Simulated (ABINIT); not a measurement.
# Beyond one shot: SrCl2 (Fm-3m), part 2 of 3

Aim: iterate the self-energy on SrCl2 (Fm-3m) and follow the gap from cycle to cycle.

ABINIT 10.8.3; PBE and many-body steps on it, plane waves. Known limits of the many-body steps: not at the basis limit; no spin-orbit coupling; coarse k mesh.

So far. Step 4 (G0W0): The gap on the mesh goes from 5.34 eV to 7.22 eV, a correction of +1.87 eV. Step 5 (QSGW, cycle 1): Against G0W0 in ABINIT (2×2×2 mesh, 46 bands, screening to 87.1 eV, Godby-Needs plasmon pole), the gap moves by +0.343 eV.

### 6. Screening, 2×2×2 mesh, 46 bands, screening to 87.1 eV

This step: RPA screening on PBE, plane waves, norm-conserving pseudopotentials.

Contents of run.abi:

```
acell 3*1.0 Angstrom
rprim 
  -0.000000000000 3.488350000000 3.488350000000
  3.488350000000 -0.000000000000 3.488350000000
  3.488350000000 3.488350000000 -0.000000000000
ntypat 2
znucl 38 17
natom 3
typat 1 2 2
xred 
  0.000000000000 0.000000000000 0.000000000000
  0.250000000000 0.250000000000 0.250000000000
  0.750000000000 0.750000000000 0.750000000000
pp_dirpath "pseudos"
pseudos "Sr.upf, Cl.upf"
ecut 28
ngkpt 2 2 2
nshiftk 1
shiftk 0 0 0
kptopt 1
chksymbreak 0
istwfk *1
occopt 1
irdwfk 1
optdriver 3
nband 46
ecuteps 3.2
inclvkb 2
awtr 1
symchi 1
gwcalctyp 28
mbpt_sciss 2.845 eV
nqptdm 1
qptdm 
  0 0 0
indata_prefix "in"
outdata_prefix "out"
tmpdata_prefix "tmp"
```

Run with:

```sh
$ OMP_NUM_THREADS=1 mpirun -n 4 abinit run.abi > log
```

Log:

```text
.Version 10.8.3 of ABINIT. v10.8.2 released Aug 2026.

 Symmetries : space group Fm -3 m (#225); Bravais cF (face-center cubic)
[... echo of the input left out ...]
== DATASET  1 ==================================================================
-   mpi_nproc: 4, omp_nthreads: 1 (-1 if OMP is not activated)

--- !DatasetInfo
iteration_state: {dtset: 1, }
dimensions: {natom: 3, nkpt: 3, mband: 46, nsppol: 1, nspinor: 1, nspden: 1, mpw: 4088, }
cutoff_energies: {ecut:  28.0, pawecutdg:  -1.0, }
electrons: {nelect:   2.40000000E+01, charge:   0.00000000E+00, occopt:   1.00000000E+00, tsmear:   1.00000000E-02, }

 SCREENING: Calculation of the susceptibility and dielectric matrices

 Based on a program developped by R.W. Godby, V. Olevano, G. Onida, and L. Reining.
 Incorporated in ABINIT by V. Olevano, G.-M. Rignanese, and M. Torrent.
.Using double precision arithmetic ; gwpc =  8

[... cell and pseudopotentials left out ...]
--------------------------------------------------------------------------------

 ==== K-mesh for the wavefunctions ====
 Number of points in the irreducible wedge :     3
[... list of points left out ...]
 Together with 48 symmetry operations and time-reversal symmetry
 yields     8 points in the full Brillouin Zone.

 ==== Q-mesh for the screening function ====
 Number of points in the irreducible wedge :     3
[... list of points left out ...]
 Together with 48 symmetry operations and time-reversal symmetry
 yields     8 points in the full Brillouin Zone.

 setmesh: FFT mesh size selected  =    30x   30x   30
          total number of points  =        27000

 vcoul_init : cutoff-mode = AUXILIARY_FUNCTION
 q-points for optical limit:   1
     1)      0.000010    0.000020    0.000030

 Dielectric matrix will be calculated only for some
 selected q points provided by the user through the input variables
 nqptdm and qptdm

- screening: taking advantage of time-reversal symmetry
- Maximum band index for partially occupied states nbvw = 12
- Remaining bands to be divided among processors   nbcw = 34
- Number of bands treated by each node ~8

 rdqps: reading QP wavefunctions of the previous step
        looking for file in_QPS
 file not found, 1st iteration initialized with KS eigenelements

 screening : performing a first self-consistency
 update of the energies in W by a scissor operator
 applying a scissor operator of [eV] :   2.845

 Number of electrons calculated from density =   24.0000; Expected =   24.0000
 average of density, n =  0.041891
 r_s =    1.7862
 omega_plasma =   19.7432 [eV]

 calculating chi0 at frequencies [eV] :
  1    0.000000E+00    0.000000E+00
  2    0.000000E+00    1.974321E+01

--------------------------------------------------------------------------------
  q-point number  1        q = ( 0.000000, 0.000000, 0.000000) [r.l.u.]
--------------------------------------------------------------------------------
[... chi0 elements left out ...]
 For q-point:  0.000010 0.000020 0.000030
  dielectric constant =   2.4815
  dielectric constant without local fields =   2.8397

  Average fulfillment of the sum rule on Im[epsilon] for q-point    1 :     55.90  [%]
[... wings left out ...]
== END DATASET(S) ==============================================================
================================================================================

 -outvars: echo values of variables after computation  --------
           etotal      0.0000000000E+00
            nband          46
             nkpt           3
          spgroup         225
 [... the other variables as echoed above ...]

 Calculation completed.
```

Wall time 3.1 s (4 MPI ranks of Arm Neoverse V1, shared host); peak memory 0.24 GiB.

This step gave:

```
ε∞ with local fields, on this mesh, along the program's q direction : 2.482
the same without local fields                                       : 2.840
plasma frequency                                                    : 19.74 eV
plane waves in the screening matrix                                 : 169
```

This screening uses the functional's bands under a rigid shift, the mean opening of the cycle before.

### 7. Screening, 2×2×2 mesh, 46 bands, screening to 87.1 eV

This step: RPA screening on PBE from quasiparticle energies and orbitals, plane waves, norm-conserving pseudopotentials.

Changes to run.abi since step 6:

```diff
@@ -30,7 +30,8 @@
 symchi 1
+irdqps 1
 gwcalctyp 28
-mbpt_sciss 2.845 eV
-nqptdm 1
+nqptdm 2
 qptdm 
-  0 0 0
+  0.5000000000 0.0000000000 0.0000000000
+  0.5000000000 0.5000000000 0.0000000000
 indata_prefix "in"
```

Contents of mrgscr.stdin:

```
2
merged
q0_SCR
out_SCR
1
```

Run with:

```sh
$ OMP_NUM_THREADS=1 mpirun -n 4 abinit run.abi > log; mrgscr < mrgscr.stdin
```

Log:

```text
.Version 10.8.3 of ABINIT. v10.8.2 released Aug 2026.

 Symmetries : space group Fm -3 m (#225); Bravais cF (face-center cubic)
[... echo of the input left out ...]
== DATASET  1 ==================================================================
-   mpi_nproc: 4, omp_nthreads: 1 (-1 if OMP is not activated)

--- !DatasetInfo
iteration_state: {dtset: 1, }
dimensions: {natom: 3, nkpt: 3, mband: 46, nsppol: 1, nspinor: 1, nspden: 1, mpw: 4088, }
cutoff_energies: {ecut:  28.0, pawecutdg:  -1.0, }
[...]
q-point number  2        q = ( 0.500000, 0.500000, 0.000000) [r.l.u.]
--------------------------------------------------------------------------------
[... chi0 elements left out ...]
  Average fulfillment of the sum rule on Im[epsilon] for q-point    3 :     64.97  [%]

== END DATASET(S) ==============================================================
================================================================================

 -outvars: echo values of variables after computation  --------
           etotal      0.0000000000E+00
            nband          46
             nkpt           3
          spgroup         225
 [... the other variables as echoed above ...]

 Calculation completed.
```

Run time: 2.7 s. Hardware: 4 MPI ranks; peak memory 0.13 GiB.

Numbers from this step:

* plasma frequency: 19.74 eV
* plane waves in the screening matrix: 169

This screening reads the quasiparticle levels of the cycle before.

### 8. QSGW, cycle 2

The corrected levels of the last cycle go back in.

This step: QSGW on PBE, plane waves, norm-conserving pseudopotentials.

Changes to run.abi since step 7:

```diff
@@ -24,14 +24,21 @@
 irdwfk 1
-optdriver 3
+optdriver 4
 nband 46
-ecuteps 3.2
-inclvkb 2
-awtr 1
-symchi 1
-irdqps 1
 gwcalctyp 28
-nqptdm 2
-qptdm 
+ecutsigx 28
+symsigma 0
+nkptgw 3
+kptgw 
+  0.0000000000 0.0000000000 0.0000000000
   0.5000000000 0.0000000000 0.0000000000
   0.5000000000 0.5000000000 0.0000000000
+bdgw 
+  7 18
+  7 18
+  7 18
+ecuteps 3.2
+irdscr 1
+ppmodel 1
+irdqps 1
+rhoqpmix 0.3
 indata_prefix "in"
```

Run with:

```sh
$ OMP_NUM_THREADS=1 mpirun -n 4 abinit run.abi > log
```

Log:

```text
.Version 10.8.3 of ABINIT. v10.8.2 released Aug 2026.

 Symmetries : space group Fm -3 m (#225); Bravais cF (face-center cubic)
[... echo of the input left out ...]
== DATASET  1 ==================================================================
-   mpi_nproc: 4, omp_nthreads: 1 (-1 if OMP is not activated)

--- !DatasetInfo
iteration_state: {dtset: 1, }
dimensions: {natom: 3, nkpt: 3, mband: 46, nsppol: 1, nspinor: 1, nspden: 1, mpw: 4088, }
cutoff_energies: {ecut:  28.0, pawecutdg:  -1.0, }
[...]
Convergence of QP corrections
 >>>>> For spin  1 <<<<<
.  kptgw no:  1; Maximum DeltaE = (   0.000   0.000) for band index:  6
.  kptgw no:  2; Maximum DeltaE = (   0.092  -0.000) for band index:  6
.  kptgw no:  3; Maximum DeltaE = (   0.063  -0.000) for band index:  6

== END DATASET(S) ==============================================================
================================================================================

 -outvars: echo values of variables after computation  --------
           etotal      0.0000000000E+00
            nband          46
             nkpt           3
          spgroup         225
 [... the other variables as echoed above ...]

 Calculation completed.
```

Wall time 6.9 s (4 MPI ranks); peak memory 0.75 GiB; 27 s of CPU time.

This step gave:

- quasiparticle gap on the points computed: 7.883 eV
- gap of the density functional on the mesh: 5.343 eV
- k of the valence top: 0.5, 0.5, 0
- k of the conduction bottom: 0, 0, 0
- least direct quasiparticle gap on the computed points: 8.312 eV

Against the cycle before, the gap moves by +0.324 eV.

### 9. Screening, 2×2×2 mesh, 46 bands, screening to 87.1 eV

This step: RPA screening on PBE, plane waves, norm-conserving pseudopotentials.

Changes to run.abi since step 8:

```diff
@@ -24,21 +24,13 @@
 irdwfk 1
-optdriver 4
+optdriver 3
 nband 46
+ecuteps 3.2
+inclvkb 2
+awtr 1
+symchi 1
 gwcalctyp 28
-ecutsigx 28
-symsigma 0
-nkptgw 3
-kptgw 
-  0.0000000000 0.0000000000 0.0000000000
-  0.5000000000 0.0000000000 0.0000000000
-  0.5000000000 0.5000000000 0.0000000000
-bdgw 
-  7 18
-  7 18
-  7 18
-ecuteps 3.2
-irdscr 1
-ppmodel 1
-irdqps 1
-rhoqpmix 0.3
+mbpt_sciss 3.172 eV
+nqptdm 1
+qptdm 
+  0 0 0
 indata_prefix "in"
```

Log:

```text
.Version 10.8.3 of ABINIT. v10.8.2 released Aug 2026.

 Symmetries : space group Fm -3 m (#225); Bravais cF (face-center cubic)
[... echo of the input left out ...]
== DATASET  1 ==================================================================
-   mpi_nproc: 4, omp_nthreads: 1 (-1 if OMP is not activated)

--- !DatasetInfo
iteration_state: {dtset: 1, }
dimensions: {natom: 3, nkpt: 3, mband: 46, nsppol: 1, nspinor: 1, nspden: 1, mpw: 4088, }
cutoff_energies: {ecut:  28.0, pawecutdg:  -1.0, }
[...]
[... chi0 elements left out ...]
 For q-point:  0.000010 0.000020 0.000030
  dielectric constant =   2.4471
  dielectric constant without local fields =   2.7930

  Average fulfillment of the sum rule on Im[epsilon] for q-point    1 :     56.68  [%]
[... wings left out ...]
== END DATASET(S) ==============================================================
================================================================================

 -outvars: echo values of variables after computation  --------
           etotal      0.0000000000E+00
            nband          46
             nkpt           3
          spgroup         225
 [... the other variables as echoed above ...]

 Calculation completed.
```

Wall time 3.1 s (4 MPI ranks); peak memory 0.24 GiB.

This step gave:

```yaml
eps_infinity_with_local_fields_on_this_mesh_along_the_program_s_q_direction: 2.447
the_same_without_local_fields: 2.793
plasma_frequency: 19.74 eV
plane_waves_in_the_screening_matrix: 169
```

This screening uses the functional's bands under a rigid shift, the mean opening of the cycle before.

### 10. Screening, 2×2×2 mesh, 46 bands, screening to 87.1 eV

This step: RPA screening on PBE from quasiparticle energies and orbitals, plane waves, norm-conserving pseudopotentials.

Changes to run.abi since step 9:

```diff
@@ -30,7 +30,8 @@
 symchi 1
+irdqps 1
 gwcalctyp 28
-mbpt_sciss 3.172 eV
-nqptdm 1
+nqptdm 2
 qptdm 
-  0 0 0
+  0.5000000000 0.0000000000 0.0000000000
+  0.5000000000 0.5000000000 0.0000000000
 indata_prefix "in"
```

mrgscr.stdin is that of step 7.

Run with:

```sh
$ OMP_NUM_THREADS=1 mpirun -n 4 abinit run.abi > log; mrgscr < mrgscr.stdin
```

Log:

```text
.Version 10.8.3 of ABINIT. v10.8.2 released Aug 2026.

 Symmetries : space group Fm -3 m (#225); Bravais cF (face-center cubic)
[... echo of the input left out ...]
== DATASET  1 ==================================================================
-   mpi_nproc: 4, omp_nthreads: 1 (-1 if OMP is not activated)

--- !DatasetInfo
iteration_state: {dtset: 1, }
dimensions: {natom: 3, nkpt: 3, mband: 46, nsppol: 1, nspinor: 1, nspden: 1, mpw: 4088, }
cutoff_energies: {ecut:  28.0, pawecutdg:  -1.0, }
[...]
q-point number  2        q = ( 0.500000, 0.500000, 0.000000) [r.l.u.]
--------------------------------------------------------------------------------
[... chi0 elements left out ...]
  Average fulfillment of the sum rule on Im[epsilon] for q-point    3 :     65.36  [%]

== END DATASET(S) ==============================================================
================================================================================

 -outvars: echo values of variables after computation  --------
           etotal      0.0000000000E+00
            nband          46
             nkpt           3
          spgroup         225
 [... the other variables as echoed above ...]

 Calculation completed.
```

It took 2.7 s on 4 MPI ranks; peak memory 0.13 GiB; 10 s of CPU time.

This step gave:

* plasma frequency: 19.74 eV
* plane waves in the screening matrix: 169

This screening reads the quasiparticle levels of the cycle before.

### 11. QSGW, cycle 3

This step: QSGW on PBE, plane waves, norm-conserving pseudopotentials.

Changes to run.abi since step 10:

```diff
@@ -24,14 +24,21 @@
 irdwfk 1
-optdriver 3
+optdriver 4
 nband 46
-ecuteps 3.2
-inclvkb 2
-awtr 1
-symchi 1
-irdqps 1
 gwcalctyp 28
-nqptdm 2
-qptdm 
+ecutsigx 28
+symsigma 0
+nkptgw 3
+kptgw 
+  0.0000000000 0.0000000000 0.0000000000
   0.5000000000 0.0000000000 0.0000000000
   0.5000000000 0.5000000000 0.0000000000
+bdgw 
+  7 18
+  7 18
+  7 18
+ecuteps 3.2
+irdscr 1
+ppmodel 1
+irdqps 1
+rhoqpmix 0.3
 indata_prefix "in"
```

Run with:

```sh
$ OMP_NUM_THREADS=1 mpirun -n 4 abinit run.abi > log
```

Log:

```text
.Version 10.8.3 of ABINIT. v10.8.2 released Aug 2026.

 Symmetries : space group Fm -3 m (#225); Bravais cF (face-center cubic)
[... echo of the input left out ...]
== DATASET  1 ==================================================================
-   mpi_nproc: 4, omp_nthreads: 1 (-1 if OMP is not activated)

--- !DatasetInfo
iteration_state: {dtset: 1, }
dimensions: {natom: 3, nkpt: 3, mband: 46, nsppol: 1, nspinor: 1, nspden: 1, mpw: 4088, }
cutoff_energies: {ecut:  28.0, pawecutdg:  -1.0, }
[...]
Convergence of QP corrections
 >>>>> For spin  1 <<<<<
.  kptgw no:  1; Maximum DeltaE = (  -0.013   0.000) for band index: 12
.  kptgw no:  2; Maximum DeltaE = (  -0.015  -0.000) for band index:  7
.  kptgw no:  3; Maximum DeltaE = (  -0.018   0.000) for band index:  9

== END DATASET(S) ==============================================================
================================================================================

 -outvars: echo values of variables after computation  --------
           etotal      0.0000000000E+00
            nband          46
             nkpt           3
          spgroup         225
 [... the other variables as echoed above ...]

 Calculation completed.
```

Run time: 6.8 s. Hardware: 4 MPI ranks; peak memory 0.75 GiB.

Numbers from this step:

```yaml
quasiparticle_gap_on_the_points_computed: 7.918 eV
gap_of_the_density_functional_on_the_mesh: 5.343 eV
k_of_the_valence_top: 0.5, 0.5, 0
k_of_the_conduction_bottom: 0, 0, 0
least_direct_quasiparticle_gap_on_the_computed_points: 8.348 eV
```

Against the cycle before, the gap moves by +0.035 eV.

### 12. Screening, 2×2×2 mesh, 46 bands, screening to 87.1 eV

This step: RPA screening on PBE, plane waves, norm-conserving pseudopotentials.

Changes to run.abi since step 11:

```diff
@@ -24,21 +24,13 @@
 irdwfk 1
-optdriver 4
+optdriver 3
 nband 46
+ecuteps 3.2
+inclvkb 2
+awtr 1
+symchi 1
 gwcalctyp 28
-ecutsigx 28
-symsigma 0
-nkptgw 3
-kptgw 
-  0.0000000000 0.0000000000 0.0000000000
-  0.5000000000 0.0000000000 0.0000000000
-  0.5000000000 0.5000000000 0.0000000000
-bdgw 
-  7 18
-  7 18
-  7 18
-ecuteps 3.2
-irdscr 1
-ppmodel 1
-irdqps 1
-rhoqpmix 0.3
+mbpt_sciss 3.208 eV
+nqptdm 1
+qptdm 
+  0 0 0
 indata_prefix "in"
```

Log:

```text
.Version 10.8.3 of ABINIT. v10.8.2 released Aug 2026.

 Symmetries : space group Fm -3 m (#225); Bravais cF (face-center cubic)
[... echo of the input left out ...]
== DATASET  1 ==================================================================
-   mpi_nproc: 4, omp_nthreads: 1 (-1 if OMP is not activated)

--- !DatasetInfo
iteration_state: {dtset: 1, }
dimensions: {natom: 3, nkpt: 3, mband: 46, nsppol: 1, nspinor: 1, nspden: 1, mpw: 4088, }
cutoff_energies: {ecut:  28.0, pawecutdg:  -1.0, }
[...]
[... chi0 elements left out ...]
 For q-point:  0.000010 0.000020 0.000030
  dielectric constant =   2.4434
  dielectric constant without local fields =   2.7880

  Average fulfillment of the sum rule on Im[epsilon] for q-point    1 :     56.77  [%]
[... wings left out ...]
== END DATASET(S) ==============================================================
================================================================================

 -outvars: echo values of variables after computation  --------
           etotal      0.0000000000E+00
            nband          46
             nkpt           3
          spgroup         225
 [... the other variables as echoed above ...]

 Calculation completed.
```

Run time: 3.1 s. Hardware: 4 MPI ranks; peak memory 0.47 GiB.

This step gave:

| Quantity | Value |
| --- | --- |
| ε∞ with local fields, on this mesh, along the program's q direction | 2.443 |
| the same without local fields | 2.788 |
| plasma frequency | 19.74 eV |
| plane waves in the screening matrix | 169 |

This screening uses the functional's bands under a rigid shift, the mean opening of the cycle before.

### 13. Screening, 2×2×2 mesh, 46 bands, screening to 87.1 eV

This step: RPA screening on PBE from quasiparticle energies and orbitals, plane waves, norm-conserving pseudopotentials.

Changes to run.abi since step 12:

```diff
@@ -30,7 +30,8 @@
 symchi 1
+irdqps 1
 gwcalctyp 28
-mbpt_sciss 3.208 eV
-nqptdm 1
+nqptdm 2
 qptdm 
-  0 0 0
+  0.5000000000 0.0000000000 0.0000000000
+  0.5000000000 0.5000000000 0.0000000000
 indata_prefix "in"
```

mrgscr.stdin is that of step 10.

Run with:

```sh
$ OMP_NUM_THREADS=1 mpirun -n 4 abinit run.abi > log; mrgscr < mrgscr.stdin
```

Log:

```text
.Version 10.8.3 of ABINIT. v10.8.2 released Aug 2026.

 Symmetries : space group Fm -3 m (#225); Bravais cF (face-center cubic)
[... echo of the input left out ...]
== DATASET  1 ==================================================================
-   mpi_nproc: 4, omp_nthreads: 1 (-1 if OMP is not activated)

--- !DatasetInfo
iteration_state: {dtset: 1, }
dimensions: {natom: 3, nkpt: 3, mband: 46, nsppol: 1, nspinor: 1, nspden: 1, mpw: 4088, }
cutoff_energies: {ecut:  28.0, pawecutdg:  -1.0, }
[...]
q-point number  2        q = ( 0.500000, 0.500000, 0.000000) [r.l.u.]
--------------------------------------------------------------------------------
[... chi0 elements left out ...]
  Average fulfillment of the sum rule on Im[epsilon] for q-point    3 :     65.40  [%]

== END DATASET(S) ==============================================================
================================================================================

 -outvars: echo values of variables after computation  --------
           etotal      0.0000000000E+00
            nband          46
             nkpt           3
          spgroup         225
 [... the other variables as echoed above ...]

 Calculation completed.
```

Run time: 2.7 s. Hardware: 4 MPI ranks; peak memory 0.13 GiB.

Numbers from this step:

| Item | Value |
| --- | --- |
| plasma frequency | 19.74 eV |
| plane waves in the screening matrix | 169 |

This screening reads the quasiparticle levels of the cycle before.

(Part 2 of 3 ends here.)

[Paths, hosts, dates, memory and timing lines, banners, echoed tables and standing remarks are left out of the program output.]

[Logs are printed without paths, hosts, clocks, repeated set-up lines and the standing remarks that a program may print on its own settings, such as how far it seeks lower states.]

[Runs of the session that timed out or met a known fault of the program may be left out.]

[Hosts, paths, dates, database ids (printed as entryN), source tags and the programs' standing remarks are cut or masked in the printed files.]

[G0W0 gaps are taken among the corrected bands and points alone; a level outside them can change the order at an edge.]

[Where the unnamed code stands beside ABINIT at settings called matched, ABINIT's density can come from a denser mesh and the files from another edition; pairs whose starting gaps differed by over 0.03 eV were left out, so agreement reads better than it is.]
